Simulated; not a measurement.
# Phonons of MoSe2 (P6_3/mmc) against volume, part 2 of 4

Aim: how do the optical modes of MoSe2 (P6_3/mmc) move with volume?

DFT LDA, scalar-relativistic, plane waves, PAW; PAW set soft_1.

So far: The structure; Relaxation.

The database entry behind the starting cell has ideal inner coordinates that were not refined, so it need not match the best structure at ambient conditions.

### 2. Relaxation (continued)

Electrostatic potential energy in the ac plane at fractional y = 0.333, with atoms of Se and Mo within 0.2 Å of it. With pseudopotentials it is smooth inside the atoms' cores, unlike the true potential.

Ten even steps from '_' (-38 eV) to '@' (17 eV), each cell a mean:
```
@@@@@@@@@@@@@@@@@@@@@@@@@@@@@@@@@@
@@%%%%%%%%%%@@@@@@@@@@@@@@@@@@@@@@
%%##########%%@@@@@@@@@@@@@@@@@@@@
%%%%####%%%%%%%%%%%%%%%%%%%%%%%%%%
%%%%@@@@@@%%%%##++--::::::::==**##
##%%@@@@@@%%##==______________..++
%%%%@@@@@@%%##++::____________--**
%%%%%%%%%%%%%%%%##**++====++**##%%
%%########%%%%%%@@@@@@@@@@@@@@@@%%
%%%%######%%%%@@@@@@@@@@@@@@@@@@@@
@@@@@@@@@@@@@@@@@@@@@@@@@@@@@@@@@@
@@@@@@@@@@@@@@@@@@@@@@@@@@@@@@@@@@
@@@@@@@@@@@@@@@@@@@@%%%%%%%%@@@@@@
@@@@@@@@@@@@@@%%**************##%%
%%@@@@@@@@@@##**++##@@@@@@@@**++**
%%@@@@@@@@@@%%**++**##%%####++**##
%%%%%%%%%%%%%%%%%%############%%%%
##****++**####%%%%@@@@@@@@@@@@%%%%
%%##******##%%%%%%%%%%%%%%%%%%%%%%
%%%%%%%%%%%%%%%%##************##%%
%%@@@@@@@@@@%%**++##@@@@@@%%**++**
%%@@@@@@@@@@%%**++**%%@@@@%%**++##
@@@@@@@@@@@@@@%%%%##********##%%@@
@@@@@@@@@@@@@@@@@@@@@@@@@@@@@@@@@@
```
Columns run along a (3.2 Å; values clipped at the 3rd and 97th percentile), rows up along c (12.7 Å). Atoms in or near the plane, at fractional coordinates: Se at (0.67, 0.12), Se at (0.67, 0.38), Mo at (0.67, 0.75).

In this step the volume went from 20.13 to 19.40 Å³/atom.

### 3. Tight relaxation

A first tight relaxation and response on 9×9×2 k points, not shown, drew a warning on the mesh, so the tight relaxation is repeated on 12×12×3 points.

input.yaml

```yaml
crystal:
  lattice:
    - [3.2481581261, 0.0, 0.0]
    - [-1.624079063, 2.8129874527, 0.0]
    - [0.0, 0.0, 12.7421834278]
  atoms:
    - { symbol: Se, position: [0.3333333333, 0.6666666667, 0.6199373608] }
    - { symbol: Se, position: [0.6666666667, 0.3333333333, 0.1199373608] }
    - { symbol: Se, position: [0.3333333333, 0.6666666667, 0.8800626392] }
    - { symbol: Se, position: [0.6666666667, 0.3333333333, 0.3800626392] }
    - { symbol: Mo, position: [0.3333333333, 0.6666666667, 0.25] }
    - { symbol: Mo, position: [0.6666666667, 0.3333333333, 0.75] }
kpoints:
  mp_grid: { grid: [12, 12, 3] }
hamiltonian:
  xc: lda
  pseudopotentials: { kind: paw, paw: { folder: soft_1 }, xc_functional: pbe }
scf:
  occupations: { method: fixed }
output:
  forces: true
  stress: true
  eigenvalues: true
relax:
  adjacent_minimum: "off"
  f_tol: 0.001
  max_steps: 60
  cell: { stress_tol: 0.01 }
```

Launch:

```bash
$ dft run input.yaml --threads 8 --pin off --max-ram 16384MiB --backend cpu --events-out ev --progress --plain --runs-dir out
```

Numbers of over 12 decimals in the logs are rounded to 6 here.

The program printed:

```text
[...]
Crystal: 6 atoms, lattice volume = 116.426 Å³
Basis set: ecut = 420 eV, 2299 PW (Γ)
Bands: 56, of which v1, the nominal top of the filled ones, is band 46 counted from 1 (45 counted from 0)
Symmetry: 24 space group operations
[...]
k-points: 38 of 432
[...]
- [3.248158, -2.8867506105958697e-11, 0.0]
    - [-1.624079, 2.812987, 0.0]
    - [0.0, 0.0, 12.7421834278]
  atoms:
    - { symbol: Se, position: [0.333333, 0.666667, 0.619937] }
    - { symbol: Se, position: [0.666667, 0.333333, 0.119937] }
    - { symbol: Se, position: [0.333333, 0.666667, 0.880063] }
    - { symbol: Se, position: [0.666667, 0.333333, 0.380063] }
    - { symbol: Mo, position: [0.333333, 0.666667, 0.250000] }
    - { symbol: Mo, position: [0.666667, 0.333333, 0.750000] }
[key lines of the parts left out:]
SCF converged after 7 iterations
Free energy (F): -31223.208756 eV
Fermi energy:    12.488500 eV
P = ⅓ Tr σ = -0.0058 GPa (-0.058 kbar)
```

Run time: 4.7 s. Hardware: 8 threads of Arm Neoverse V1, shared host; peak memory 0.71 GiB.

Little changed from the start: no atom moved by 0.005 Å and no cell edge by 0.1 %.

This step gave:

| Property | Result |
| --- | --- |
| pressure | -0.005779 GPa |
| gap on the k-mesh | 0.7595 eV |

The largest force component left is 0.62 meV/Å and the pressure is -0.006 GPa, within the tolerances set. The cell now holds 19.40 Å³/atom.

### 4. Modes at rest

The modes at rest are the reference of the series, and the response to a field gives the dielectric tensor and the Born charges.

Changes to input.yaml since step 3:

```diff
@@ -20,9 +20,7 @@
 output:
-  forces: true
-  stress: true
   eigenvalues: true
-relax:
-  adjacent_minimum: "off"
-  f_tol: 0.001
-  max_steps: 60
-  cell: { stress_tol: 0.01 }
+phonons:
+  method: dfpt
+  dielectric: true
+  rigid_motions: translations
+  raman: true
```

The program printed:

```text
[...]
Crystal: 6 atoms, lattice volume = 116.426 Å³
Basis set: ecut = 420 eV, 2299 PW (Γ), exchange–correlation on 48×48×180 points (8 copies of the dense FFT grid, shifted against one another)
Bands: 56, of which v1, the nominal top of the filled ones, is band 46 counted from 1 (45 counted from 0)
Symmetry: 24 space group operations
k-points: 121 of 432 (irreducible under 2 space group operations, time reversal used)
[...]
SCF iter   1: F=—  HF=-31224.857031 eV  |F-HF|=—  |Δ(HF+E_count)|=         —  Δρ=4.40e-2  dr2=5.89e0  ethr=3.10e-3  ⟨swp⟩=4.8  Hψ=20777  notcnv=0  defer=746
[...]
SCF iter  12: F=-31223.208759 eV  HF=-31223.208759 eV  |F-HF|=5.82e-11  |Δ(HF+E_count)|=  4.00e-11  Δρ=1.27e-7  dr2=4.10e-11  ethr=1.00e-12  ⟨swp⟩=13.3  Hψ=37944  notcnv=0
SCF 1 converged in 12 iterations: F = -31223.208759 eV  dr2 = 4.10e-11
[...]
NSCF: frozen V_eff on 4 k-points
DFPT response loops at Γ: preconditioner auto → Resta (q_TF=auto, 2.623 Å⁻¹)  ε∞=8.9 (no band partly filled); β = 1.00, the filter's whole step (`scf.mixing.beta` (0.50) is not read by the response loops at its default; to damp them type it under 1.00, their step now; it binds the ground state too); Broyden in place of MSR1
── the response to a field inside a basis, on 12×12×6 k-points: an SCF that follows is theirs, and a resumed run solves both again ──
Bands: 47, of which v1, the nominal top of the filled ones, is band 46 counted from 1 (45 counted from 0)
k-points: 126
[...]
Eigensolver: Dense (126 Hₖ)
SCF iter   1: F=—  HF=-31223.002625 eV  |F-HF|=—  |Δ(HF+E_count)|=         —  Δρ=5.23e-4  dr2=1.11e-4  ethr=1.00e-1
[...]
SCF iter   8: F=-31223.002645 eV  HF=-31223.002645 eV  |F-HF|=7.28e-12  |Δ(HF+E_count)|=  7.28e-12  Δρ=1.33e-7  dr2=2.13e-11  ethr=1.00e-12
SCF 1 converged in 8 iterations: F = -31223.002645 eV  dr2 = 2.13e-11
[...]
SCF converged after 12 iterations
Free energy (F): -31223.208759 eV
[...]
Internal energy: -31223.208759 eV  (E = F + TS)
E sigma→0 (E₀):  -31223.208759 eV
Fermi energy:    12.488501 eV
[...]
--- Band table (eV; the first three rows and the last of 121) ---
  k-point 0: bands = [... 42 lower, 10.9664, 11.2261, 11.7418, 12.4885, 15.0448, 15.0448, 15.1234, 15.1234, ... 6 higher]
  k-point 1: bands = [... 42 lower, 10.9528, 10.9528, 12.1385, 12.4120, 15.0522, 15.0522, 15.0827, 15.0827, ... 6 higher]
  k-point 2: bands = [... 42 lower, 10.9619, 11.2570, 11.9164, 12.3173, 14.8185, 14.8357, 14.9083, 15.0169, ... 6 higher]
  k-point 120: bands = [... 42 lower, 10.2309, 10.4696, 11.5709, 11.6595, 13.7552, 14.0818, 14.4575, 14.5721, ... 6 higher]
--- Phonons (Γ-DFPT): 4 representative perturbations + reference, on 121 of 432 k-points (Σ response iterations 14) ---
  k mesh reduced under 2 symmetry operations, with k and −k counted as one. Each operation leaves every solved perturbation unchanged. A smaller set is not considered because the run solves the response to a homogeneous field
  ASR residual: 2.552e-4 → 0.000e0 eV/Å²; symmetrization residual: 3.867e-5 eV/Å²
  ASR residual per site (eV/Å²): 1.15e-5 1.15e-5 1.15e-5 1.15e-5 2.55e-4 2.55e-4
  Γ frequencies (cm⁻¹): 0.00 0.00 0.00 28.61 28.61 44.65 169.47 169.47 171.23 171.23 243.32 246.39 289.26 289.26 289.50 289.50 353.16 356.67
  ε∞ (high-frequency dielectric tensor):
       16.750763    -0.000000     0.000000
        0.000000    16.750763     0.000000
        0.000000     0.000000     8.800084
  ε⁰ (static dielectric tensor: ions relaxed, cell fixed):
       17.344074    -0.000000    -0.000000
        0.000000    17.344074    -0.000000
       -0.000000    -0.000000     8.953046
  ε⁰ − ε∞ (ionic part):
        0.593311    -0.000000    -0.000000
       -0.000000     0.593311    -0.000000
       -0.000000    -0.000000     0.152962
  softest optical mode at Γ: 28.61 cm⁻¹; the repairs (sum rule, projections) moved no ω² at Γ by more than (1.77 cm⁻¹)²
  Born effective charges Z* (e; rows j = field, columns β = displacement):
    site 0:
         0.93691    0.00000   -0.00000
        -0.00000    0.93691   -0.00000
        -0.00000   -0.00000    0.58033
    site 1:
         0.93691    0.00000    0.00000
        -0.00000    0.93691    0.00000
         0.00000    0.00000    0.58033
    site 2:
         0.93691    0.00000    0.00000
        -0.00000    0.93691    0.00000
         0.00000    0.00000    0.58033
    site 3:
         0.93691    0.00000   -0.00000
        -0.00000    0.93691   -0.00000
        -0.00000   -0.00000    0.58033
    site 4:
        -1.87383   -0.00000   -0.00000
         0.00000   -1.87383   -0.00000
        -0.00000    0.00000   -1.16067
    site 5:
        -1.87383   -0.00000   -0.00000
         0.00000   -1.87383   -0.00000
        -0.00000    0.00000   -1.16067
  Z* charge neutrality: 1.988e-2 e pre-enforcement
  solved inside a basis spanned on kpoints, on 12×12×6 k-points transformed towards the longest dipole: ε∞ is read to err by 9.8e-2, Z* by 2.4e-2 e (field_mesh: kpoints solves on kpoints); Z* is corrected for what the basis lacks
  Raman tensors (in the event stream and the table raman_tensors.tsv): an entry may err by 2.6e0 Å², one of the second-order susceptibility by 4.7e-18 pm/V (basis, points and sum rule); their sum over the sites missed zero by 1.421e-14 Å² ahead of its enforcement
  optical modes at Γ without the LO–TO term, one row a degenerate level:
      ω (cm⁻¹)  modes    IR ((D/Å)²/amu)  static Raman (Å⁴/amu)  depolarisation
         28.61      2             0.0000                 7.3799           0.750
         44.65      1             0.0000                 0.0000               —
        169.47      2             0.0000                 0.0000               —
        171.23      2             0.0000                 3.1846           0.750
        243.32      1             0.0000                 0.0000               —
        246.39      1             0.0000              2263.1669           0.054
        289.26      2             0.0000               252.1784           0.750
        289.50      2             5.4286                 0.0000               —
        353.16      1             1.0414                 0.0000               —
        356.67      1             0.0000                 0.0000               —
  optical modes at Γ + LO–TO along q̂ = [1.0000, 0.0000, 0.0000]:
      ω (cm⁻¹)  modes    IR ((D/Å)²/amu)  static Raman (Å⁴/amu)  depolarisation
         28.61      2             0.0000                 7.3799           0.750
         44.65      1             0.0000                 0.0000               —
        169.47      2             0.0000                 0.0000               —
        171.23      2             0.0000                 3.1846           0.750
        243.32      1             0.0000                 0.0000               —
        246.39      1             0.0000              2263.1669           0.054
        289.26      2             0.0000               252.1784           0.750
        289.50      1             2.7143                 0.0000               —
        294.58      1             2.7143                 0.0000               —
        353.16      1             1.0414                 0.0000               —
        356.67      1             0.0000                 0.0000               —
  optical modes at Γ + LO–TO along q̂ = [0.0000, 1.0000, 0.0000]:
      ω (cm⁻¹)  modes    IR ((D/Å)²/amu)  static Raman (Å⁴/amu)  depolarisation
         28.61      2             0.0000                 7.3799           0.750
         44.65      1             0.0000                 0.0000               —
        169.47      2             0.0000                 0.0000               —
        171.23      2             0.0000                 3.1846           0.750
        243.32      1             0.0000                 0.0000               —
        246.39      1             0.0000              2263.1669           0.054
        289.26      2             0.0000               252.1784           0.750
        289.50      1             2.7143                 0.0000               —
        294.58      1             2.7143                 0.0000               —
        353.16      1             1.0414                 0.0000               —
        356.67      1             0.0000                 0.0000               —
  optical modes at Γ + LO–TO along q̂ = [0.0000, 0.0000, 1.0000]:
      ω (cm⁻¹)  modes    IR ((D/Å)²/amu)  static Raman (Å⁴/amu)  depolarisation
         28.61      2             0.0000                 7.3799           0.750
         44.65      1             0.0000                 0.0000               —
        169.47      2             0.0000                 0.0000               —
        171.23      2             0.0000                 3.1846           0.750
        243.32      1             0.0000                 0.0000               —
        246.39      1             0.0000              2263.1669           0.054
        289.26      2             0.0000               252.1784           0.750
        289.50      2             5.4286                 0.0000               —
        356.22      1             1.0414                 0.0000               —
        356.67      1             0.0000                 0.0000               —
```

Wall time 19 min (8 threads); peak memory 4.2 GiB.

Numbers from this step:

| Item | Value |
| --- | --- |
| sum-rule residual before enforcement | 2.55e-4 eV/Å² |
| miss of the charge sum rule | 0.01988 e |
| estimated error of the dielectric tensor | 0.09782 |
| estimated error of the Born charges | 0.02354 e |
| point group | 6/mmm |
| highest optical mode at the zone centre (no LO-TO term) | 356.7 cm⁻¹ |
| lowest optical zone-centre mode | 28.61 cm⁻¹ |
| mean high-frequency dielectric constant | 14.10 |
| largest Born charge (third of the trace) | -1.636 e |
| mean static dielectric constant | 14.55 |
| top of the zone-centre spectrum with the field | 356.7 cm⁻¹ |

Without the LO-TO term. Patterns of degenerate modes are one choice out of their space. The modes at Γ (shares of kinetic energy by element, %):

```
mode  frequency (cm⁻¹)  symmetry  Se %  Mo %
   1               0.0  acoustic    62    38
   2               0.0  acoustic    62    38
   3               0.0  acoustic    62    38
   4              28.6       E2g    62    38
   5              28.6       E2g    62    38
   6              44.6       B1g    62    38
   7             169.5       E2u   100     0
   8             169.5       E2u   100     0
   9             171.2       E1g   100     0
  10             171.2       E1g   100     0
  11             243.3       B2u   100     0
  12             246.4       A1g   100     0
  13             289.3       E2g    38    62
  14             289.3       E2g    38    62
  15             289.5       E1u    38    62
  16             289.5       E1u    38    62
  17             353.2       A2u    38    62
  18             356.7       B1g    38    62
```

Displacements in mode 4 (28.6 cm⁻¹), the largest set to 1:
```
Se1 -0.02 -1.00  0.00
Se2  0.02  1.00  0.00
Se3 -0.02 -1.00  0.00
Se4  0.02  1.00  0.00
Mo5  0.02  1.00  0.00
Mo6 -0.02 -1.00  0.00
```

Displacements in mode 17 (353.2 cm⁻¹), the largest set to 1:
```
Se1  0.00  0.00 -0.61
Se2  0.00  0.00 -0.61
Se3  0.00  0.00 -0.61
Se4  0.00  0.00 -0.61
Mo5  0.00  0.00  1.00
Mo6  0.00  0.00  1.00
```

Optical modes at the zone centre, without and with the macroscopic field of the longitudinal modes; each column is sorted by frequency, so a row need not hold one and the same mode. Modes with and without the field, by row:

```
rank among optical modes  no field (cm⁻¹)  q along (1, 0, 0) (cm⁻¹)  q along (0, 0, 1) (cm⁻¹)
                       1             28.6                      28.6                      28.6
                       2             28.6                      28.6                      28.6
                       3             44.6                      44.6                      44.6
                       4            169.5                     169.5                     169.5
                       5            169.5                     169.5                     169.5
                       6            171.2                     171.2                     171.2
                       7            171.2                     171.2                     171.2
                       8            243.3                     243.3                     243.3
                       9            246.4                     246.4                     246.4
                      10            289.3                     289.3                     289.3
                      11            289.3                     289.3                     289.3
                      12            289.5                     289.5                     289.5
                      13            289.5                     294.6                     289.5
                      14            353.2                     353.2                     356.2
                      15            356.7                     356.7                     356.7
```

Born charge (rows field, columns displacement) (e), principal values of the symmetric part by kind of site:

```
atom  atoms with these values    low  middle   high   mean
 Se1                        4   0.58    0.94   0.94   0.82
 Mo5                        2  -1.87   -1.87  -1.16  -1.64
```

In full for Mo5:

```
-1.87  0.00  0.00
 0.00 -1.87  0.00
 0.00  0.00 -1.16
```

High-frequency dielectric tensor:

```
16.75  0.00  0.00
 0.00 16.75  0.00
 0.00  0.00  8.80
```

Static dielectric tensor (ions relaxed, fixed cell):

```
17.34  0.00  0.00
 0.00 17.34  0.00
 0.00  0.00  8.95
```

Transverse modes. Infrared lines, with heights relative to the strongest:

```
position (cm⁻¹)  relative intensity
             29                 0.0
             45                 0.0
            170                 0.0
            171                 0.0
            243                 0.0
            246                 0.0
            289                 0.0
            290                 100
            353                  19
            357                 0.0
```

Activity x (w_L - w)^4 (n + 1)/w, 532 nm, 300 K; the tensors are static ones, while 532 nm light lies above the computed direct gap, where resonance would change the heights; modes without the macroscopic field alone. Lines of the Raman spectrum (strongest = 100):

```
position (cm⁻¹)  relative intensity
             29                  16
             45                 0.0
            170                 0.0
            171                 0.2
            243                 0.0
            246                 100
            289                 8.7
            290                 0.0
            353                 0.0
            357                 0.0
```

Before it was imposed, the acoustic sum rule was missed by 2.6e-4 eV/Å² and the charge sum rule by 0.020 e. Small misses are needed for a sound result but don't prove that mesh and cutoff are converged. The lowest optical mode is real, 28.6 cm⁻¹.

(Continued in part 3 of 4.)

[Logs are printed without paths, hosts, clocks, repeated set-up lines and the standing remarks that a program may print on its own settings, such as how far it seeks lower states.]

[Hosts, paths, dates, database ids (printed as entryN), source tags and the programs' standing remarks are cut or masked in the printed files.]
